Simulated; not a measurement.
## The substitutional impurity Cl_S in Y2S3 (Pnma) at charge 0

Aim: the structure, spin and electronic states of Cl_S in Y2S3 (Pnma) with charge 0. The model is a cell of 80 host atoms with 1 S taken out and 1 Cl put in.

Main program and level: unnamed code; plane-wave PAW DFT, PBEsol; relaxation and single points of a defect supercell.

## 1. Starting point

The cell holds 80 atoms: 32 Y, 47 S and 1 Cl. Its edges and angles: a = 10.539 Å, b = 15.315 Å, c = 10.284 Å, α = 90.0°, β = 90.0°, γ = 90.0°. It derives from Y2S3 (space group Pnma). Nearest the centre at fractional (0.455, 0.438, 0.374): Cl31 at 0.00 Å, Y21 at 2.74 Å, Y41 at 2.74 Å, Y27 at 2.80 Å, Y47 at 2.80 Å, Y25 at 2.81 Å, S29 at 3.36 Å, S49 at 3.36 Å.

Coordinates:

```xyz
80
Lattice="10.5385 0.0000 0.0000 0.0000 15.3147 0.0000 0.0000 0.0000 10.2840" Properties=species:S:1:pos:R:3 pbc="T T T"
Y     5.1590    0.9572    1.9235
Y    10.4283    0.9572    3.2185
Y     5.3795    2.8715    8.3606
Y     0.1102    2.8715    7.0655
Y     7.3043    2.8715    5.1152
Y     2.0350    2.8715    0.0268
Y     3.2342    0.9572    5.1689
Y     8.5035    0.9572   10.2572
S     5.7479    0.9572    6.4352
S     0.4786    0.9572    8.9909
S     4.7907    2.8715    3.8488
S    10.0600    2.8715    1.2932
S     6.5346    2.8715    0.5723
S     1.2653    2.8715    4.5697
S     4.0039    0.9572    9.7117
S     9.2732    0.9572    5.7144
S     7.6761    0.9572    3.1003
S     2.4068    0.9572    2.0417
S     2.8625    2.8715    7.1837
S     8.1317    2.8715    8.2424
Y     5.1590    4.7858    1.9235
Y    10.4283    4.7858    3.2185
Y     5.3795    6.7002    8.3606
Y     0.1102    6.7002    7.0655
Y     7.3043    6.7002    5.1152
Y     2.0350    6.7002    0.0268
Y     3.2342    4.7858    5.1689
Y     8.5035    4.7858   10.2572
S     5.7479    4.7858    6.4352
S     0.4786    4.7858    8.9909
Cl    4.7907    6.7002    3.8488
S    10.0600    6.7002    1.2932
S     6.5346    6.7002    0.5723
S     1.2653    6.7002    4.5697
S     4.0039    4.7858    9.7117
S     9.2732    4.7858    5.7144
S     7.6761    4.7858    3.1003
S     2.4068    4.7858    2.0417
S     2.8625    6.7002    7.1837
S     8.1317    6.7002    8.2424
Y     5.1590    8.6145    1.9235
Y    10.4283    8.6145    3.2185
Y     5.3795   10.5289    8.3606
Y     0.1102   10.5289    7.0655
Y     7.3043   10.5289    5.1152
Y     2.0350   10.5289    0.0268
Y     3.2342    8.6145    5.1689
Y     8.5035    8.6145   10.2572
S     5.7479    8.6145    6.4352
S     0.4786    8.6145    8.9909
S     4.7907   10.5289    3.8488
S    10.0600   10.5289    1.2932
S     6.5346   10.5289    0.5723
S     1.2653   10.5289    4.5697
S     4.0039    8.6145    9.7117
S     9.2732    8.6145    5.7144
S     7.6761    8.6145    3.1003
S     2.4068    8.6145    2.0417
S     2.8625   10.5289    7.1837
S     8.1317   10.5289    8.2424
Y     5.1590   12.4432    1.9235
Y    10.4283   12.4432    3.2185
Y     5.3795   14.3575    8.3606
Y     0.1102   14.3575    7.0655
Y     7.3043   14.3575    5.1152
Y     2.0350   14.3575    0.0268
Y     3.2342   12.4432    5.1689
Y     8.5035   12.4432   10.2572
S     5.7479   12.4432    6.4352
S     0.4786   12.4432    8.9909
S     4.7907   14.3575    3.8488
S    10.0600   14.3575    1.2932
S     6.5346   14.3575    0.5723
S     1.2653   14.3575    4.5697
S     4.0039   12.4432    9.7117
S     9.2732   12.4432    5.7144
S     7.6761   12.4432    3.1003
S     2.4068   12.4432    2.0417
S     2.8625   14.3575    7.1837
S     8.1317   14.3575    8.2424
```

Screening for the image-charge correction: ε∞ = (8.76, 8.51, 9.09), ε0 = (17.61, 17.53, 18.94), computed on the host (DFPT, PBEsol).

The cell's shortest repeat is 10.3 Å.

Spin is on, and the cell's moment is fixed at 1 μB.

## 2. Relaxation, PBEsol

Random displacements of about 0.05 Å break the site symmetry at the start, so that the relaxation can reach a distorted minimum if there is one. Forces are taken at the zone centre alone. The electron count is odd, so at least one spin is unpaired; this run locks the moment at 1 μB.

q0_M1.relax/input.yaml reads:

```yaml
crystal:
  lattice:
    - [10.5385497, 0.0, 0.0]
    - [0.0, 3.82867741, 0.0]
    - [0.0, 0.0, 10.28404068]
  atoms:
    - { symbol: "Y", position: [0.48953918, 0.25, 0.18703628] }
    - { symbol: "Y", position: [0.98953918, 0.25, 0.31296372] }
    - { symbol: "Y", position: [0.51046082, 0.75, 0.81296372] }
    - { symbol: "Y", position: [0.01046082, 0.75, 0.68703628] }
    - { symbol: "Y", position: [0.69310529, 0.75, 0.49738964] }
    - { symbol: "Y", position: [0.19310529, 0.75, 0.00261036] }
    - { symbol: "Y", position: [0.30689471, 0.25, 0.50261036] }
    - { symbol: "Y", position: [0.80689471, 0.25, 0.99738964] }
    - { symbol: S, position: [0.54541285, 0.25, 0.62574732] }
    - { symbol: S, position: [0.04541285, 0.25, 0.87425268] }
    - { symbol: S, position: [0.45458715, 0.75, 0.37425268] }
    - { symbol: S, position: [0.95458715, 0.75, 0.12574732] }
    - { symbol: S, position: [0.62006841, 0.75, 0.05565344] }
    - { symbol: S, position: [0.12006841, 0.75, 0.44434656] }
    - { symbol: S, position: [0.37993159, 0.25, 0.94434656] }
    - { symbol: S, position: [0.87993159, 0.25, 0.55565344] }
    - { symbol: S, position: [0.72838165, 0.25, 0.30147189] }
    - { symbol: S, position: [0.22838165, 0.25, 0.19852811] }
    - { symbol: S, position: [0.27161835, 0.75, 0.69852811] }
    - { symbol: S, position: [0.77161835, 0.75, 0.80147189] }
  supercell: [1, 4, 1]
  defects: [{ substitution: { at: 30, symbol: Cl } }]
basis:
  ecutwfc: 420
  xc_grid: 2
hamiltonian:
  xc: pbesol
kpoints:
  mp_grid: { grid: [1, 1, 1] }
magnetization:
  spin_polarized: true
  initial_magnetization: 1
  spin_locking: { lock_magnetization: hard }
scf:
  occupations: { method: fixed }
  max_iter: 80
output:
  forces: true
  charged_corrections:
    epsilon: [8.76, 8.51, 9.09]
    static_epsilon: [17.61, 17.53, 18.94]
relax:
  f_tol: 0.02
  max_steps: 80
  random_displacement: { amplitude: 0.05, seed: 7946 }
checkpoint:
  write: "../q0_M1.relax.run"
  compress: false
  write_wavefunctions: true
  write_every: 100000
```

Started as:

```sh
$ dft run input.yaml --threads 4 --pin off --max-ram 6594MiB --backend cpu --events-out ev --progress --plain --runs-dir out
```

Numbers of over 12 decimals in the logs are rounded to 6 here.

The log of the run:

```text
[... repeated set-up lines and file paths are left out, and long positions are rounded to six places ...]
Engine: dft, aarch64-unknown-linux-gnu
Pseudopotentials: kind: paw
Pseudopotential: Y, paw, valence charge 11, recommended cutoff 420 eV (normal), Y.paw
Pseudopotential: S, paw, valence charge 6, recommended cutoff 420 eV (normal), S.paw
Pseudopotential: Cl, paw, valence charge 7, recommended cutoff 420 eV (normal), Cl.paw
Functional definition: PBEsol
  exchange = pbesol_x
  correlation = pbesol_c
Crystal: 80 atoms, lattice volume = 1659.791 Å³
Basis set: ecut = 420 eV, 32499 PW (Γ), exchange–correlation on 144×216×144 points (8 copies of the dense FFT grid, shifted against one another)
Bands: 401, of which v1, the nominal top of the filled ones, is band 321 counted from 1 (320 counted from 0)
Symmetry: 1 space group operations
k-points: 1
Non-local potential: Y, projectors of the file, l = 0: 3, l = 1: 2, l = 2: 2, l = 3: 1
Non-local potential: S, projectors of the file, l = 0: 2, l = 1: 2, l = 2: 2
Non-local potential: Cl, projectors of the file, l = 0: 2, l = 1: 2, l = 2: 2
PAW form: soft (Blöchl's): semilocal exchange-correlation on the pseudo side does not see the compensation charge
PAW frozen core: Y, regenerated for the run's functional, and the local potential with it (the file was generated under x = pbe(κ = 0.804, μ = 0.219515), c = pbe(β = 0.066725))
PAW frozen core: S, regenerated for the run's functional, and the local potential with it (the file was generated under x = pbe(κ = 0.804, μ = 0.219515), c = pbe(β = 0.066725))
PAW frozen core: Cl, regenerated for the run's functional, and the local potential with it (the file was generated under x = pbe(κ = 0.804, μ = 0.219515), c = pbe(β = 0.066725))
PAW one-centre angular grid: Y, 590 points (default); XC on 64 Gauss nodes
PAW one-centre angular grid: S, 110 points (default); XC on 64 Gauss nodes
PAW one-centre angular grid: Cl, 110 points (default); XC on 64 Gauss nodes
Initial density: superposition of atomic densities (chi_scale 0.1, normalization cell, long waves kept (reshape's long-wave potential 0.27 eV rms))
Starting moments: Σ|m| = 1 μB on 80 of 80 sites
Initial wavefunctions: pseudopotential atomic-orbital guess
Functional: x = pbesol(κ = 0.804, μ = 0.123457), c = pbesol(β = 0.046)
SCF iter   1: F=—  HF=-164274.879871 eV  |F-HF|=—  |Δ(HF+E_count)|=         —  Δρ=1.63e-2 (↑1.60e-2 ↓1.63e-2)  dr2=4.06e1  dr2_m=3.52e-3  M=1.000 μB ∫|m|=1.005 μB  β_m=0.30  ethr=3.10e-3  ⟨swp⟩=4.0  Hψ=2526  notcnv=0  defer=152
preconditioner: auto → Resta (q_TF=auto, 2.328 Å⁻¹)  ε∞=6.0  [insulator: Δε(μ)=0.110 eV  Ē_g=7.969 eV  n_scr=350 (ndim 8)  ℏωp=17.9 eV  f_vac=0.000  ε∞_Penn≈6.0]
spin=Collinear: Resta preconditioning applied to the charge; magnetization (m = ρ↑ − ρ↓) channel mixes plain (no charge-response kernel on spin).
SCF iter   2: F=—  HF=-164269.546174 eV  |F-HF|=—  |Δ(HF+E_count)|=    5.33e0  Δρ=1.09e-2 (↑1.08e-2 ↓1.09e-2)  dr2=1.52e1  dr2_m=2.16e-3  M=1.000 μB ∫|m|=1.011 μB  β_m=0.55  ethr=3.10e-3  ⟨swp⟩=2.0  Hψ=1248  notcnv=0  defer=154
SCF iter   3: F=—  HF=-164266.123117 eV  |F-HF|=—  |Δ(HF+E_count)|=    3.42e0  Δρ=3.33e-3 (↑3.26e-3 ↓3.33e-3)  dr2=1.33e0  dr2_m=3.16e-4  M=1.000 μB ∫|m|=1.092 μB  β_m=0.70  ethr=2.37e-3  ⟨swp⟩=3.0  Hψ=1053  notcnv=0  defer=153
SCF iter   4: F=—  HF=-164265.890327 eV  |F-HF|=—  |Δ(HF+E_count)|=   2.33e-1  Δρ=9.92e-4 (↑9.89e-4 ↓9.92e-4)  dr2=7.82e-2  dr2_m=4.66e-5  M=1.000 μB ∫|m|=1.149 μB  β_m=0.82  ethr=2.07e-4  ⟨swp⟩=3.5  Hψ=1736  notcnv=0  defer=157
SCF iter   5: F=—  HF=-164265.887791 eV  |F-HF|=—  |Δ(HF+E_count)|=   2.54e-3  Δρ=2.36e-4 (↑2.29e-4 ↓2.36e-4)  dr2=4.27e-3  dr2_m=3.79e-6  M=1.000 μB ∫|m|=1.155 μB  β_m=0.91  ethr=1.22e-5  ⟨swp⟩=3.0  Hψ=1439  notcnv=0  defer=157
SCF iter   6: F=—  HF=-164265.891554 eV  |F-HF|=—  |Δ(HF+E_count)|=   3.76e-3  Δρ=6.37e-5 (↑6.26e-5 ↓6.37e-5)  dr2=4.46e-4  dr2_m=2.89e-7  M=1.000 μB ∫|m|=1.157 μB  β_m=0.95  ethr=6.66e-7  ⟨swp⟩=2.0  Hψ=1037  notcnv=0  defer=157
SCF iter   7: F=—  HF=-164265.891620 eV  |F-HF|=—  |Δ(HF+E_count)|=   6.62e-5  Δρ=1.81e-5 (↑1.79e-5 ↓1.81e-5)  dr2=3.87e-5  dr2_m=1.62e-8  M=1.000 μB ∫|m|=1.158 μB  β_m=0.97  ethr=6.95e-8  ⟨swp⟩=2.0  Hψ=1037  notcnv=0  defer=157
SCF iter   8: F=-164265.891621 eV  HF=-164265.891622 eV  |F-HF|=1.45e-6  |Δ(HF+E_count)|=   2.36e-6  Δρ=4.97e-6 (↑4.92e-6 ↓4.97e-6)  dr2=3.54e-6  dr2_m=1.02e-9  M=1.000 μB ∫|m|=1.158 μB  ethr=1.56e-9  ⟨swp⟩=4.0  Hψ=2091  notcnv=0
SCF 1 converged in 8 iterations: F = -164265.891621 eV  dr2 = 3.54e-6
  greatest PAW one-centre occupation: 0.993 electrons in one spin orbital (limit 2), on the Y atom at site 22 (counted from 0), in its partial waves of l = 0
relax step   1: F+E_penalty+E_count = -164265.89162082 eV  Δ(F+E_penalty+E_count) = +0.000e0 eV  max|allowed force component| = 1.316e0 eV/Å  Δτ_max = 0.0000 Å  (8 SCF iters, dr2 threshold 1.00e-5 eV, accepted)
[... the SCF cycles and remarks between the steps are left out from here to the last step ...]
relax step   2: F+E_penalty+E_count = -164266.85910712 eV  Δ(F+E_penalty+E_count) = -9.675e-1 eV  max|allowed force component| = 9.401e-1 eV/Å  Δτ_max = 0.1949 Å  (5 SCF iters, dr2 threshold 1.00e-4 eV, accepted)
relax step   3: F+E_penalty+E_count = -164267.18761145 eV  Δ(F+E_penalty+E_count) = -3.285e-1 eV  max|allowed force component| = 1.319e-1 eV/Å  Δτ_max = 0.0815 Å  (5 SCF iters, dr2 threshold 5.52e-5 eV, accepted)
relax step   4: F+E_penalty+E_count = -164267.19404845 eV  Δ(F+E_penalty+E_count) = -6.437e-3 eV  max|allowed force component| = 4.190e-2 eV/Å  Δτ_max = 0.0463 Å  (5 SCF iters, dr2 threshold 1.09e-6 eV, accepted)
SCF iter   1: F=—  HF=-164267.196917 eV  |F-HF|=—  |Δ(HF+E_count)|=         —  Δρ=2.39e-4 (↑2.34e-4 ↓2.39e-4)  dr2=5.75e-3  dr2_m=1.87e-6  M=1.000 μB ∫|m|=1.162 μB  β_m=0.30  ethr=9.09e-6  ⟨swp⟩=5.0  Hψ=1490  notcnv=0  defer=157
SCF iter   2: F=—  HF=-164267.196189 eV  |F-HF|=—  |Δ(HF+E_count)|=   7.28e-4  Δρ=1.65e-4 (↑1.61e-4 ↓1.65e-4)  dr2=2.28e-3  dr2_m=1.05e-6  M=1.000 μB ∫|m|=1.162 μB  β_m=0.58  ethr=8.97e-7  ⟨swp⟩=2.0  Hψ=860  notcnv=0  defer=154
SCF iter   3: F=—  HF=-164267.195736 eV  |F-HF|=—  |Δ(HF+E_count)|=   4.53e-4  Δρ=3.13e-5 (↑3.07e-5 ↓3.13e-5)  dr2=5.41e-5  dr2_m=7.01e-8  M=1.000 μB ∫|m|=1.162 μB  β_m=0.77  ethr=3.56e-7  ⟨swp⟩=2.0  Hψ=1229  notcnv=0  defer=150
SCF iter   4: F=—  HF=-164267.198255 eV  |F-HF|=—  |Δ(HF+E_count)|=   2.52e-3  Δρ=5.43e-6 (↑5.38e-6 ↓5.43e-6)  dr2=2.41e-6  dr2_m=1.18e-9  M=1.000 μB ∫|m|=1.162 μB  β_m=0.84  ethr=8.44e-9  ⟨swp⟩=2.0  Hψ=1161  notcnv=0  defer=150
SCF iter   5: F=—  HF=-164267.198254 eV  |F-HF|=—  |Δ(HF+E_count)|=   9.19e-8  Δρ=1.33e-6 (↑1.32e-6 ↓1.33e-6)  dr2=1.96e-7  dr2_m=8.28e-11  M=1.000 μB ∫|m|=1.162 μB  β_m=0.90  ethr=3.77e-10  ⟨swp⟩=2.0  Hψ=1211  notcnv=0  defer=150
SCF iter   6: F=-164267.198255 eV  HF=-164267.198255 eV  |F-HF|=6.43e-9  |Δ(HF+E_count)|=   1.82e-8  Δρ=3.51e-7 (↑3.51e-7 ↓3.50e-7)  dr2=1.72e-8  dr2_m=8.16e-12  M=1.000 μB ∫|m|=1.162 μB  ethr=1.56e-11  ⟨swp⟩=3.0  Hψ=2028  notcnv=0
SCF 5 converged in 6 iterations: F = -164267.198255 eV  dr2 = 1.72e-8
relax step   5: F+E_penalty+E_count = -164267.19825450 eV  Δ(F+E_penalty+E_count) = -4.206e-3 eV  max|allowed force component| = 8.304e-3 eV/Å  Δτ_max = 0.0148 Å  (6 SCF iters, accepted)
NSCF: frozen V_eff on 1 k-points
the band table was solved once a step of the walk had ended and its energy, with any forces and stress, was formed, with the checks that follow a solve (3489 applications of the Hamiltonian). They found nothing against the state; [...]
SCF converged after 6 iterations
Stability checked in part: among states of this total moment the steps that led to this state did not find it unstable. No probe was made; neither looks for a lower state of another moment (fixed_total_moment; see scf.lower_state_search)
Magnetization: 1.0000 μB (321.0000 up, 320.0000 down)
Absolute magnetization: 1.1645 μB (∫|ρ↑−ρ↓|, with the PAW one-centre terms)
Spin contamination: 0.0005 ħ² per cell (⟨S²⟩ above its minimum at these occupations)
Per-site moments (μB) at R_I (Å): [(0.00971177, 1.117030), (0.00931087, 1.116902), (0.00939487, 1.118951), [... 77 left out ...]
Free energy (F): -164267.198255 eV
Harris-Foulkes:  -164267.198255 eV  (|F-HF|=6.43e-9)
Internal energy: -164267.198255 eV  (E = F + TS)
E sigma→0 (E₀):  -164267.198255 eV
Fermi energy:    9.643951 (↑ 9.643951, ↓ 9.188629) eV
--- Per-component energies (eV) ---
  E_band       = -2817.123901
  E_kinetic    = 15029.595228
  E_local      = -22367.675611  (includes V_loc(G=0)·N_el)
  E_nonlocal   = 3000.979868
  E_hartree    = 7088.414513
  E_xc         = -10204.343090
  E_vxc        = -10683.078538  (∫ρ·V_xc dr)
  E_paw        = -116845.908685  (= ΣΔE_a)
  E_vpaw       = -1973.773630  (= ΣTr[D̂ρ^β])
  E_aug_tail   = 0.000244  (compensation charges beyond the density's cutoff)
  E_ewald      = -39976.011499
  E_core_change = 7.750778  (= ΣΔE_core)
  E_smearing   = -0.000000  (= −TS)
  E_closure    = -0.000000  (closes the sum)
  Σ components = -164267.198255   (vs F -164267.198255, Δ=0.00e0)
--- Forces (eV/Å), atoms counted from 1 ---
  atom   1  Y      0.00162381    -0.00479980     0.00164798
  atom   2  Y      0.00378025    -0.00535150     0.00129690
  [... 18 atoms left out ...]
  atom  21  Y      0.00349325     0.00189660    -0.00019324
  [... 3 atoms left out ...]
  atom  25  Y      0.00149732     0.00513638     0.00242097
  [... 1 atom left out ...]
  atom  27  Y     -0.00385473     0.00037327     0.00314219
  [... 1 atom left out ...]
  atom  29  S     -0.00017035    -0.00163361    -0.00050054
  [... 1 atom left out ...]
  atom  31  Cl    -0.00579704    -0.00292630    -0.00182162
  [... 6 atoms left out ...]
  atom  38  S      0.00017074    -0.00138168     0.00188953
  [... 2 atoms left out ...]
  atom  41  Y      0.00458323     0.00311959    -0.00022900
  [... 5 atoms left out ...]
  atom  47  Y     -0.00318148     0.00395539     0.00089405
  [... 1 atom left out ...]
  atom  49  S     -0.00029890    -0.00289934    -0.00205182
  [... 8 atoms left out ...]
  atom  58  S      0.00049779    -0.00216235     0.00086353
  [... 22 atoms left out ...]
  max |Σ_I F_I| component: 3.70e-5 eV/Å
--- Band table (eV) ---
  k-point 0 ↑: bands = ["-32.7817", "-32.7772", "-32.7278", "-32.6972", [... 393 left out ...] "13.6329", "13.6699", "13.6768", "13.7199"]
  k-point 0 ↓: bands = ["-32.7741", "-32.7697", "-32.7199", "-32.6887", [... 393 left out ...] "13.6496", "13.6864", "13.6925", "13.7379"]
--- Relaxed structure (5 steps of the walk, 5 accepted, 0 SCFs on fresh bases) ---
  F+E_penalty+E_count = -164267.19825450 eV   max|allowed force component| = 8.304e-3 eV/Å
  atoms:
    - { symbol: Y, position: [0.489650, 0.061803, 0.186209] }
    - { symbol: Y, position: [0.988357, 0.062240, 0.314547] }
    [... 18 atoms left out ...]
    - { symbol: Y, position: [0.491876, 0.308373, 0.180316] }
    [... 3 atoms left out ...]
    - { symbol: Y, position: [0.701903, 0.437504, 0.507732] }
    [... 1 atom left out ...]
    - { symbol: Y, position: [0.302400, 0.308657, 0.504717] }
    [... 1 atom left out ...]
    - { symbol: S, position: [0.544870, 0.313597, 0.624813] }
    [... 1 atom left out ...]
    - { symbol: Cl, position: [0.454316, 0.437562, 0.372893] }
    [... 6 atoms left out ...]
    - { symbol: S, position: [0.230814, 0.313643, 0.201397] }
    [... 2 atoms left out ...]
    - { symbol: Y, position: [0.491836, 0.566682, 0.180301] }
    [... 5 atoms left out ...]
    - { symbol: Y, position: [0.302426, 0.566400, 0.504774] }
    [... 1 atom left out ...]
    - { symbol: S, position: [0.544914, 0.561487, 0.624853] }
    [... 8 atoms left out ...]
    - { symbol: S, position: [0.230780, 0.561447, 0.201407] }
    [... 22 atoms left out ...]
```

Run time: 2.4 min. Hardware: 4 threads of Arm Neoverse V1, shared host; peak memory 3.7 GiB; 9.3 min of CPU time.

The steps of the relaxation:

| step | energy less that of the first step (eV) | largest force component (eV/Å) |
| --- | --- | --- |
| 1 | 0.0000 | 1.3156 |
| 2 | -0.9675 | 0.9401 |
| 3 | -1.2960 | 0.1319 |
| 4 | -1.3024 | 0.0419 |
| 5 | -1.3066 | 0.0083 |

The atoms that moved most (Å, from the sites as typed, ahead of the random displacement, the mean shift of all atoms taken out):

| atom | dx | dy | dz | length |
| --- | --- | --- | --- | --- |
| Y25 | 0.092 | 0.000 | 0.103 | 0.138 |
| Y21 | 0.024 | -0.064 | -0.072 | 0.099 |
| Y41 | 0.024 | 0.064 | -0.073 | 0.099 |
| S57 | -0.053 | -0.043 | 0.059 | 0.090 |
| S37 | -0.052 | 0.043 | 0.059 | 0.090 |
| Y27 | -0.048 | -0.059 | 0.018 | 0.079 |
| Y47 | -0.048 | 0.059 | 0.019 | 0.078 |
| S39 | 0.035 | 0.000 | -0.049 | 0.061 |

The largest force component ends at 0.0083 eV/Å, within the tolerance of 0.02 eV/Å. The energy fell by 1.31 eV, counted from the randomly displaced start.

Neighbours of Cl31 at the end:

| atom | distance (Å) |
| --- | --- |
| Y41 | 2.827 |
| Y21 | 2.827 |
| Y47 | 2.880 |
| Y27 | 2.881 |
| Y25 | 2.955 |
| S29 | 3.351 |
| S49 | 3.351 |
| S57 | 3.464 |
| S37 | 3.465 |
| S58 | 3.501 |
| S38 | 3.501 |

(Part 1 of 2 ends here.)

[Logs are printed without paths, hosts, clocks, repeated set-up lines and the standing remarks that a program may print on its own settings, such as how far it seeks lower states.]

[Hosts, paths, dates, database ids (printed as entryN), source tags and the programs' standing remarks are cut or masked in the printed files.]

[A defect's name tells the site on which it was built; relaxed atoms can leave that site.]

[For some hosts the program warned that the k-mesh of the response run may be too coarse for force constants and the static dielectric constant; such warnings are not shown here.]
